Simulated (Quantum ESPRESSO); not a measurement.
# CdSe (Cadmoselite): band edges against volume

How do the gap and the masses of CdSe (Cadmoselite) follow its volume? The cell was relaxed beforehand at this level; its volume lies 3.3 % under that of the starting entry.

Main program and level: Quantum ESPRESSO 7.5; DFT LDA, scalar-relativistic, plane waves, GBRV ultrasoft pseudopotentials.

The database entry behind the starting cell differs from later determinations by our own check (inner coordinate of an old entry), so it need not match the best structure at ambient conditions.

### 1. The structure

The structure is hexagonal, space group P6_3mc (No. 186). Conventional cell: a = 4.251 Å, b = 4.251 Å, c = 6.948 Å, α = 90.00°, β = 90.00°, γ = 120.00°. Cd has 4 Se at 2.60 to 2.61 Å nearest. Nearest to Se lie 4 Cd at 2.60 to 2.61 Å. Farther neighbours and most contacts between anions are not listed.

### 2. Ground state

The ground state of the cell from which the strained cells are made.

scf.in reads:

```
 &control
    calculation='scf',
    prefix='x',
    outdir='./tmp',
    pseudo_dir='./pseudo',
    tprnfor=.true.,
    tstress=.true.,
 /
 &system
    ibrav=0,
    nat=4,
    ntyp=2,
    ecutwfc=40.0,
    ecutrho=240.0,
    occupations='fixed',
    nbnd=20,
 /
 &electrons
    conv_thr=1.0d-12,
    mixing_beta=0.7,
    electron_maxstep=100,
 /
ATOMIC_SPECIES
 Cd    112.4140  Cd.upf
 Se     78.9710  Se.upf
CELL_PARAMETERS angstrom
     4.251244456    0.000000000    0.000000000
    -2.125622228    3.681685697    0.000000000
     0.000000000    0.000000000    6.947707708
ATOMIC_POSITIONS crystal
 Cd     0.333333333   0.666666667   0.004846808
 Cd     0.666666667   0.333333333   0.504846808
 Se     0.333333333   0.666666667   0.380153192
 Se     0.666666667   0.333333333   0.880153192
K_POINTS automatic
 9 9 4 0 0 0
```

Launch:

```console
> OMP_NUM_THREADS=1 mpirun -n 8 pw.x -nk 8 -in scf.in > scf.out
```

The program printed:

```text
Program PWSCF v.7.5

     This program is part of the open-source Quantum ESPRESSO suite
     for quantum simulation of materials; please cite
         "P. Giannozzi et al., J. Phys.:Condens. Matter 21 395502 (2009);
         "P. Giannozzi et al., J. Phys.:Condens. Matter 29 465901 (2017);
         "P. Giannozzi et al., J. Chem. Phys. 152 154105 (2020);
     in publications or presentations arising from this work. More details at

     Message from routine setup:
[...]
Computing stress (Cartesian axis) and pressure

     negative rho (up, down):  3.976E-02 0.000E+00
          total   stress  (Ry/bohr**3)                   (kbar)     P=       -0.80
  -0.00000563   0.00000000  -0.00000000           -0.83        0.00       -0.00
   0.00000000  -0.00000563  -0.00000000            0.00       -0.83       -0.00
  -0.00000000  -0.00000000  -0.00000512           -0.00       -0.00       -0.75

     Writing all to output data dir ./tmp/x.save/ :
     XML data file, charge density, pseudopotentials, collected wavefunctions

   JOB DONE.
[key lines of the parts left out:]
!    total energy              =    -315.57247447 Ry
convergence has been achieved in  12 iterations
```

Wall time 14 s (8 MPI ranks of Arm Neoverse V1, shared host); peak memory 0.09 GiB.

This step gave:

```yaml
free_energy: -4293.5822 eV
energy_per_atom: -1073.3956 eV
volume_per_atom: 27.19 Å³
pressure: -0.08033 GPa
gap_on_the_ground_state_mesh: 0.4235 eV
```

At this level the gap is 0.42 eV on the k-mesh of the self-consistent run, which can miss the band edges.

### 3. Cell, V/V0 = 1

The geometry is relaxed under the constraints or the target pressure that the input names.

The unstrained member of the series.

relax.in, as its differences from scf.in of step 2:

```diff
@@ -1,3 +1,3 @@
  &control
-    calculation='scf',
+    calculation='vc-relax',
     prefix='x',
@@ -7,2 +7,5 @@
     tstress=.true.,
+    forc_conv_thr=1.5d-04,
+    etot_conv_thr=1.0d-06,
+    nstep=40,
  /
@@ -14,9 +17,16 @@
     ecutrho=240.0,
-    occupations='fixed',
-    nbnd=20,
+    occupations='smearing',
+    smearing='gaussian',
+    degauss=0.001,
  /
  &electrons
-    conv_thr=1.0d-12,
+    conv_thr=1.0d-10,
     mixing_beta=0.7,
     electron_maxstep=100,
+ /
+ &ions
+ /
+ &cell
+    press_conv_thr=0.1,
+    cell_dofree='shape',
  /
```

Launch:

```console
> OMP_NUM_THREADS=1 mpirun -n 8 pw.x -nk 8 -in relax.in > relax.out
```

The program printed:

```text
[banner, memory and clock lines left out]
Program PWSCF v.7.5

     Message from routine setup:
     using ibrav=0 with symmetry is DISCOURAGED, use correct ibrav instead

     G-vector sticks info

     bravais-lattice index     =            0
     lattice parameter (alat)  =       8.0337  a.u.
     unit-cell volume          =     733.8392 (a.u.)^3
     number of atoms/cell      =            4
     number of atomic types    =            2
[...]
Total force =     0.000034     Total SCF correction =     0.000001

     Computing stress (Cartesian axis) and pressure

     negative rho (up, down):  3.976E-02 0.000E+00
          total   stress  (Ry/bohr**3)                   (kbar)     P=       -0.79
[...]
-0.00000000  -0.00000552   0.00000000           -0.00       -0.81        0.00
   0.00000000   0.00000000  -0.00000501            0.00        0.00       -0.74

     XML data file, charge density, pseudopotentials, collected wavefunctions
[key lines of the parts left out:]
!    total energy              =    -315.57247449 Ry
the Fermi energy is     5.5591 ev
convergence has been achieved in  11 iterations
```

Run time: 25 s. Hardware: 8 MPI ranks; peak memory 0.1 GiB; 3.3 min of CPU time.

Little changed from the start: no atom moved by 0.005 Å and no cell edge by 0.1 %.

The pressure is -0.08 GPa.

### 4. Band edges, V/V0 = 1

Central differences along 13 directions give the curvature at each extremum. Two step lengths are used, which the caption names.

bands.in reads:

```
 &control
  verbosity = 'high'
    calculation='bands',
    prefix='x',
    outdir='./tmp',
    pseudo_dir='./pseudo',
 /
 &system
  nbnd = 28
    ibrav=0,
    nat=4,
    ntyp=2,
    ecutwfc=40.0,
    ecutrho=240.0,
    occupations='smearing',
    smearing='gaussian',
    degauss=0.001,
 /
 &electrons
  diago_full_acc = .true.
  diago_thr_init = 1.0d-9
    conv_thr=1.0d-10,
    mixing_beta=0.7,
    electron_maxstep=100,
 /
  ATOMIC_SPECIES
 Cd    112.4140  Cd.upf
 Se     78.9710  Se.upf
CELL_PARAMETERS angstrom
     4.251244456    0.000000000    0.000000000
    -2.125622228    3.681685697    0.000000000
     0.000000000    0.000000000    6.947707708
ATOMIC_POSITIONS crystal
 Cd     0.333333333   0.666666667   0.004846808
 Cd     0.666666667   0.333333333   0.504846808
 Se     0.333333333   0.666666667   0.380153192
 Se     0.666666667   0.333333333   0.880153192
K_POINTS crystal
 106
   0.000000000  0.000000000  0.000000000 1
   0.005412853 -0.002706426  0.000000000 1
   0.000000000  0.004687668  0.000000000 1
   0.000000000  0.000000000  0.008846096 1
   0.003827465  0.001400949  0.000000000 1
   0.003827465 -0.005228414  0.000000000 1
   0.003827465 -0.001913732  0.006255135 1
   0.003827465 -0.001913732 -0.006255135 1
      [... 98 more points cut here ...]
```

Launch:

```console
> OMP_NUM_THREADS=1 mpirun -n 8 pw.x -nk 8 -in bands.in > bands.out
```

The program printed:

```text
[banner, memory and clock lines left out]
Program PWSCF v.7.5

     Atomic positions and unit cell read from directory:
     ./tmp/x.save/

     Message from routine setup:
     using ibrav=0 with symmetry is DISCOURAGED, use correct ibrav instead

     G-vector sticks info

     bravais-lattice index     =            0
     lattice parameter (alat)  =       8.0337  a.u.
     unit-cell volume          =     733.8392 (a.u.)^3
     number of atoms/cell      =            4
     number of atomic types    =            2
     number of electrons       =        36.00
[...]
12.3682  12.9959  14.5869  14.8138

          k = 0.0000 0.0054 0.0000 (  3080 PWs)   bands (ev):

[...]
12.3682  12.9959  14.5869  14.8138

          k = 0.0000 0.0000 0.0054 (  3093 PWs)   bands (ev):

[...]
12.3672  12.9953  14.5881  14.8152

     [... levels at further points cut ...]
          k = 0.0117-0.0117-0.0117 (  3087 PWs)   bands (ev):

[...]
-2.2191  -2.1483  -2.1480  -1.8670   0.7258   4.5905   4.5999   5.3322
     5.4124   5.4400   5.9351   7.4562  11.1329  11.1467  11.4075  12.3587
    12.3708  12.9872  14.5752  14.8111

     XML data file, pseudopotentials, collected wavefunctions
```

Run time: 31 s. Hardware: 8 MPI ranks; peak memory 0.09 GiB.

Principal masses from central differences at 0.008 and 0.03 1/Å; none where several bands meet, where no mass tensor could be fitted or where the gap at the point is too small for a parabola; 0.04 and 0.08 1/Å away from Γ, extrapolated to zero step, since the plane-wave count jumps with k. Band extrema:

| band | point | k1 | k2 | k3 | valleys in the zone | degeneracy | E - E_VBM (eV) | direct gap there (eV) | m1 (m_e) | m2 (m_e) | m3 (m_e) | DOS mass of one valley (m_e) | conductivity mass (m_e) | non-parabolicity (1/eV) |
| --- | --- | --- | --- | --- | --- | --- | --- | --- | --- | --- | --- | --- | --- | --- |
| conduction | Γ | 0 | 0 | 0 | 1 | 1 | 0.4234 | 0.4234 | 0.0433 | 0.0433 | 0.0438 | 0.0435 | 0.0435 | 2.1 |
| valence | Γ | 0 | 0 | 0 | 1 | 2 | 0 | 0.4234 | - | - | - | - | - | - |

The gap is 0.423 eV.

### 5. Cell, V/V0 = 0.98

The volume is imposed; shape and ions relax where symmetry leaves them free.

The cell differs from the one that the last finished run ended in (a 4.251 → 4.223 Å, b 4.251 → 4.223 Å, c 6.948 → 6.901 Å).

Changes to relax.in since step 3:

```diff
@@ -36,5 +36,5 @@
 CELL_PARAMETERS angstrom
-     4.251244456    0.000000000    0.000000000
-    -2.125622228    3.681685697    0.000000000
-     0.000000000    0.000000000    6.947707708
+     4.222711754    0.000000000    0.000000000
+    -2.111355877    3.656975652    0.000000000
+     0.000000000    0.000000000    6.901077392
 ATOMIC_POSITIONS crystal
```

Launch:

```console
> OMP_NUM_THREADS=1 mpirun -n 8 pw.x -nk 8 -in relax.in > relax.out
```

The program printed:

```text
[banner, memory and clock lines left out]
Program PWSCF v.7.5

     Message from routine setup:
     using ibrav=0 with symmetry is DISCOURAGED, use correct ibrav instead

     G-vector sticks info

     bravais-lattice index     =            0
     lattice parameter (alat)  =       7.9798  a.u.
     unit-cell volume          =     719.1625 (a.u.)^3
     number of atoms/cell      =            4
     number of atomic types    =            2
[...]
Total force =     0.000177     Total SCF correction =     0.000003

     Computing stress (Cartesian axis) and pressure

     negative rho (up, down):  3.991E-02 0.000E+00
          total   stress  (Ry/bohr**3)                   (kbar)     P=       11.47
[...]
0.00000000   0.00007763  -0.00000000            0.00       11.42       -0.00
   0.00000000   0.00000000   0.00007860            0.00        0.00       11.56

     XML data file, charge density, pseudopotentials, collected wavefunctions
[key lines of the parts left out:]
!    total energy              =    -315.57171143 Ry
the Fermi energy is     5.8030 ev
convergence has been achieved in  13 iterations
```

Elapsed: 27 s, on 8 MPI ranks; peak memory 0.13 GiB; 3.6 min of CPU time.

Little changed from the start: no atom moved by 0.005 Å and no cell edge by 0.1 %.

The pressure is 1.15 GPa.

### 6. Band edges, V/V0 = 0.98

bands.in reads:

```
 &control
  verbosity = 'high'
    calculation='bands',
    prefix='x',
    outdir='./tmp',
    pseudo_dir='./pseudo',
 /
 &system
  nbnd = 28
    ibrav=0,
    nat=4,
    ntyp=2,
    ecutwfc=40.0,
    ecutrho=240.0,
    occupations='smearing',
    smearing='gaussian',
    degauss=0.001,
 /
 &electrons
  diago_full_acc = .true.
  diago_thr_init = 1.0d-9
    conv_thr=1.0d-10,
    mixing_beta=0.7,
    electron_maxstep=100,
 /
  ATOMIC_SPECIES
 Cd    112.4140  Cd.upf
 Se     78.9710  Se.upf
CELL_PARAMETERS angstrom
     4.222711754    0.000000000    0.000000000
    -2.111355877    3.656975652    0.000000000
     0.000000000    0.000000000    6.901077392
ATOMIC_POSITIONS crystal
 Cd     0.333333333   0.666666667   0.004846808
 Cd     0.666666667   0.333333333   0.504846808
 Se     0.333333333   0.666666667   0.380153192
 Se     0.666666667   0.333333333   0.880153192
K_POINTS crystal
 106
   0.000000000  0.000000000  0.000000000 1
   0.005376524 -0.002688262  0.000000000 1
   0.000000000  0.004656206  0.000000000 1
   0.000000000  0.000000000  0.008786725 1
   0.003801776  0.001391547  0.000000000 1
   0.003801776 -0.005193323  0.000000000 1
   0.003801776 -0.001900888  0.006213153 1
   0.003801776 -0.001900888 -0.006213153 1
      [... 98 more points cut here ...]
```

Launch:

```console
> OMP_NUM_THREADS=1 mpirun -n 8 pw.x -nk 8 -in bands.in > bands.out
```

The program printed:

```text
[banner, memory and clock lines left out]
Program PWSCF v.7.5

     Atomic positions and unit cell read from directory:
     ./tmp/x.save/

     Message from routine setup:
     using ibrav=0 with symmetry is DISCOURAGED, use correct ibrav instead

     G-vector sticks info

     bravais-lattice index     =            0
     lattice parameter (alat)  =       7.9798  a.u.
     unit-cell volume          =     719.1625 (a.u.)^3
     number of atoms/cell      =            4
     number of atomic types    =            2
     number of electrons       =        36.00
[...]
12.6514  13.3307  14.8931  15.0977

          k = 0.0000 0.0054 0.0000 (  3027 PWs)   bands (ev):

[...]
12.6514  13.3307  14.8931  15.0977

          k = 0.0000 0.0000 0.0054 (  3027 PWs)   bands (ev):

[...]
12.6504  13.3301  14.8950  15.0991

     [... levels at further points cut ...]
          k = 0.0116-0.0116-0.0116 (  3029 PWs)   bands (ev):

[...]
-2.0164  -1.9412  -1.9408  -1.6454   0.8618   4.8226   4.8321   5.5964
     5.6764   5.7039   6.2369   7.7379  11.3934  11.4073  11.6699  12.6419
    12.6541  13.3218  14.8756  15.0949

     XML data file, pseudopotentials, collected wavefunctions
```

The job ended after 29 s (8 MPI ranks; peak memory 0.13 GiB).

Principal masses from central differences at 0.008 and 0.03 1/Å; none where several bands meet, where no mass tensor could be fitted or where the gap at the point is too small for a parabola; 0.04 and 0.08 1/Å away from Γ, extrapolated to zero step, since the plane-wave count jumps with k. Band extrema:

| band | point | k1 | k2 | k3 | valleys in the zone | degeneracy | E - E_VBM (eV) | direct gap there (eV) | m1 (m_e) | m2 (m_e) | m3 (m_e) | DOS mass of one valley (m_e) | conductivity mass (m_e) | non-parabolicity (1/eV) |
| --- | --- | --- | --- | --- | --- | --- | --- | --- | --- | --- | --- | --- | --- | --- |
| conduction | Γ | 0 | 0 | 0 | 1 | 1 | 0.4649 | 0.4649 | 0.0466 | 0.0466 | 0.0468 | 0.0467 | 0.0467 | 1.9 |
| valence | Γ | 0 | 0 | 0 | 1 | 2 | 0 | 0.4649 | - | - | - | - | - | - |

The gap is 0.465 eV, +41 meV against the first member of the series.

### 7. Cell, V/V0 = 1.02

The cell differs from the one that the last finished run ended in (a 4.223 → 4.279 Å, b 4.223 → 4.279 Å, c 6.901 → 6.994 Å).

Changes to relax.in since step 5:

```diff
@@ -36,5 +36,5 @@
 CELL_PARAMETERS angstrom
-     4.222711754    0.000000000    0.000000000
-    -2.111355877    3.656975652    0.000000000
-     0.000000000    0.000000000    6.901077392
+     4.279399213    0.000000000    0.000000000
+    -2.139699607    3.706068432    0.000000000
+     0.000000000    0.000000000    6.993720358
 ATOMIC_POSITIONS crystal
```

Launch:

```console
> OMP_NUM_THREADS=1 mpirun -n 8 pw.x -nk 8 -in relax.in > relax.out
```

The program printed:

```text
[banner, memory and clock lines left out]
Program PWSCF v.7.5

     Message from routine setup:
     using ibrav=0 with symmetry is DISCOURAGED, use correct ibrav instead

     G-vector sticks info

     bravais-lattice index     =            0
     lattice parameter (alat)  =       8.0869  a.u.
     unit-cell volume          =     748.5160 (a.u.)^3
     number of atoms/cell      =            4
     number of atomic types    =            2
[...]
Total force =     0.000225     Total SCF correction =     0.000003

     Computing stress (Cartesian axis) and pressure

     negative rho (up, down):  3.958E-02 0.000E+00
          total   stress  (Ry/bohr**3)                   (kbar)     P=      -11.80
[...]
-0.00000000  -0.00008027  -0.00000000           -0.00      -11.81       -0.00
  -0.00000000  -0.00000000  -0.00008013           -0.00       -0.00      -11.79

     XML data file, charge density, pseudopotentials, collected wavefunctions
[key lines of the parts left out:]
!    total energy              =    -315.57206532 Ry
the Fermi energy is     5.3245 ev
convergence has been achieved in  13 iterations
```

The job ended after 26 s (8 MPI ranks; peak memory 0.13 GiB).

Little changed from the start: no atom moved by 0.005 Å and no cell edge by 0.1 %.

The pressure is -1.18 GPa.

### 8. Band edges, V/V0 = 1.02

bands.in reads:

```
 &control
  verbosity = 'high'
    calculation='bands',
    prefix='x',
    outdir='./tmp',
    pseudo_dir='./pseudo',
 /
 &system
  nbnd = 28
    ibrav=0,
    nat=4,
    ntyp=2,
    ecutwfc=40.0,
    ecutrho=240.0,
    occupations='smearing',
    smearing='gaussian',
    degauss=0.001,
 /
 &electrons
  diago_full_acc = .true.
  diago_thr_init = 1.0d-9
    conv_thr=1.0d-10,
    mixing_beta=0.7,
    electron_maxstep=100,
 /
  ATOMIC_SPECIES
 Cd    112.4140  Cd.upf
 Se     78.9710  Se.upf
CELL_PARAMETERS angstrom
     4.279399213    0.000000000    0.000000000
    -2.139699607    3.706068432    0.000000000
     0.000000000    0.000000000    6.993720358
ATOMIC_POSITIONS crystal
 Cd     0.333333333   0.666666667   0.004846808
 Cd     0.666666667   0.333333333   0.504846808
 Se     0.333333333   0.666666667   0.380153192
 Se     0.666666667   0.333333333   0.880153192
K_POINTS crystal
 106
   0.000000000  0.000000000  0.000000000 1
   0.005448700 -0.002724350  0.000000000 1
   0.000000000  0.004718713  0.000000000 1
   0.000000000  0.000000000  0.008904681 1
   0.003852813  0.001410227  0.000000000 1
   0.003852813 -0.005263040  0.000000000 1
   0.003852813 -0.001926406  0.006296561 1
   0.003852813 -0.001926406 -0.006296561 1
      [... 98 more points cut here ...]
```

Launch:

```console
> OMP_NUM_THREADS=1 mpirun -n 8 pw.x -nk 8 -in bands.in > bands.out
```

The program printed:

```text
[banner, memory and clock lines left out]
Program PWSCF v.7.5

     Atomic positions and unit cell read from directory:
     ./tmp/x.save/

     Message from routine setup:
     using ibrav=0 with symmetry is DISCOURAGED, use correct ibrav instead

     G-vector sticks info

     bravais-lattice index     =            0
     lattice parameter (alat)  =       8.0869  a.u.
     unit-cell volume          =     748.5160 (a.u.)^3
     number of atoms/cell      =            4
     number of atomic types    =            2
     number of electrons       =        36.00
[...]
12.0954  12.6727  14.2896  14.5410

          k = 0.0000 0.0054 0.0000 (  3189 PWs)   bands (ev):

[...]
12.0954  12.6727  14.2896  14.5410

          k = 0.0000 0.0000 0.0054 (  3189 PWs)   bands (ev):

[...]
12.0944  12.6721  14.2901  14.5423

     [... levels at further points cut ...]
          k = 0.0118-0.0118-0.0118 (  3197 PWs)   bands (ev):

[...]
-2.4158  -2.3489  -2.3486  -2.0812   0.5953   4.3684   4.3777   5.0787
     5.1601   5.1876   5.6460   7.1855  10.8823  10.8961  11.1548  12.0860
    12.0980  12.6641  14.2830  14.5382

     XML data file, pseudopotentials, collected wavefunctions
```

Wall time 31 s (8 MPI ranks); peak memory 0.13 GiB.

Principal masses from central differences at 0.008 and 0.03 1/Å; none where several bands meet, where no mass tensor could be fitted or where the gap at the point is too small for a parabola; 0.04 and 0.08 1/Å away from Γ, extrapolated to zero step, since the plane-wave count jumps with k. Band extrema:

| band | point | k1 | k2 | k3 | valleys in the zone | degeneracy | E - E_VBM (eV) | direct gap there (eV) | m1 (m_e) | m2 (m_e) | m3 (m_e) | DOS mass of one valley (m_e) | conductivity mass (m_e) | non-parabolicity (1/eV) |
| --- | --- | --- | --- | --- | --- | --- | --- | --- | --- | --- | --- | --- | --- | --- |
| conduction | Γ | 0 | 0 | 0 | 1 | 1 | 0.3828 | 0.3828 | 0.04 | 0.04 | 0.0408 | 0.0403 | 0.0403 | 2.3 |
| valence | Γ | 0 | 0 | 0 | 1 | 2 | 0 | 0.3828 | - | - | - | - | - | - |

The gap is 0.383 eV, -41 meV against the first member of the series.

(Part 1 of 3 ends here.)

[Launcher and loader lines and one remark on files are left out of these logs.]

[Logs are printed without paths, hosts, clocks, repeated set-up lines and the standing remarks that a program may print on its own settings, such as how far it seeks lower states.]

[Hosts, paths, dates, database ids (printed as entryN), source tags and the programs' standing remarks are cut or masked in the printed files.]
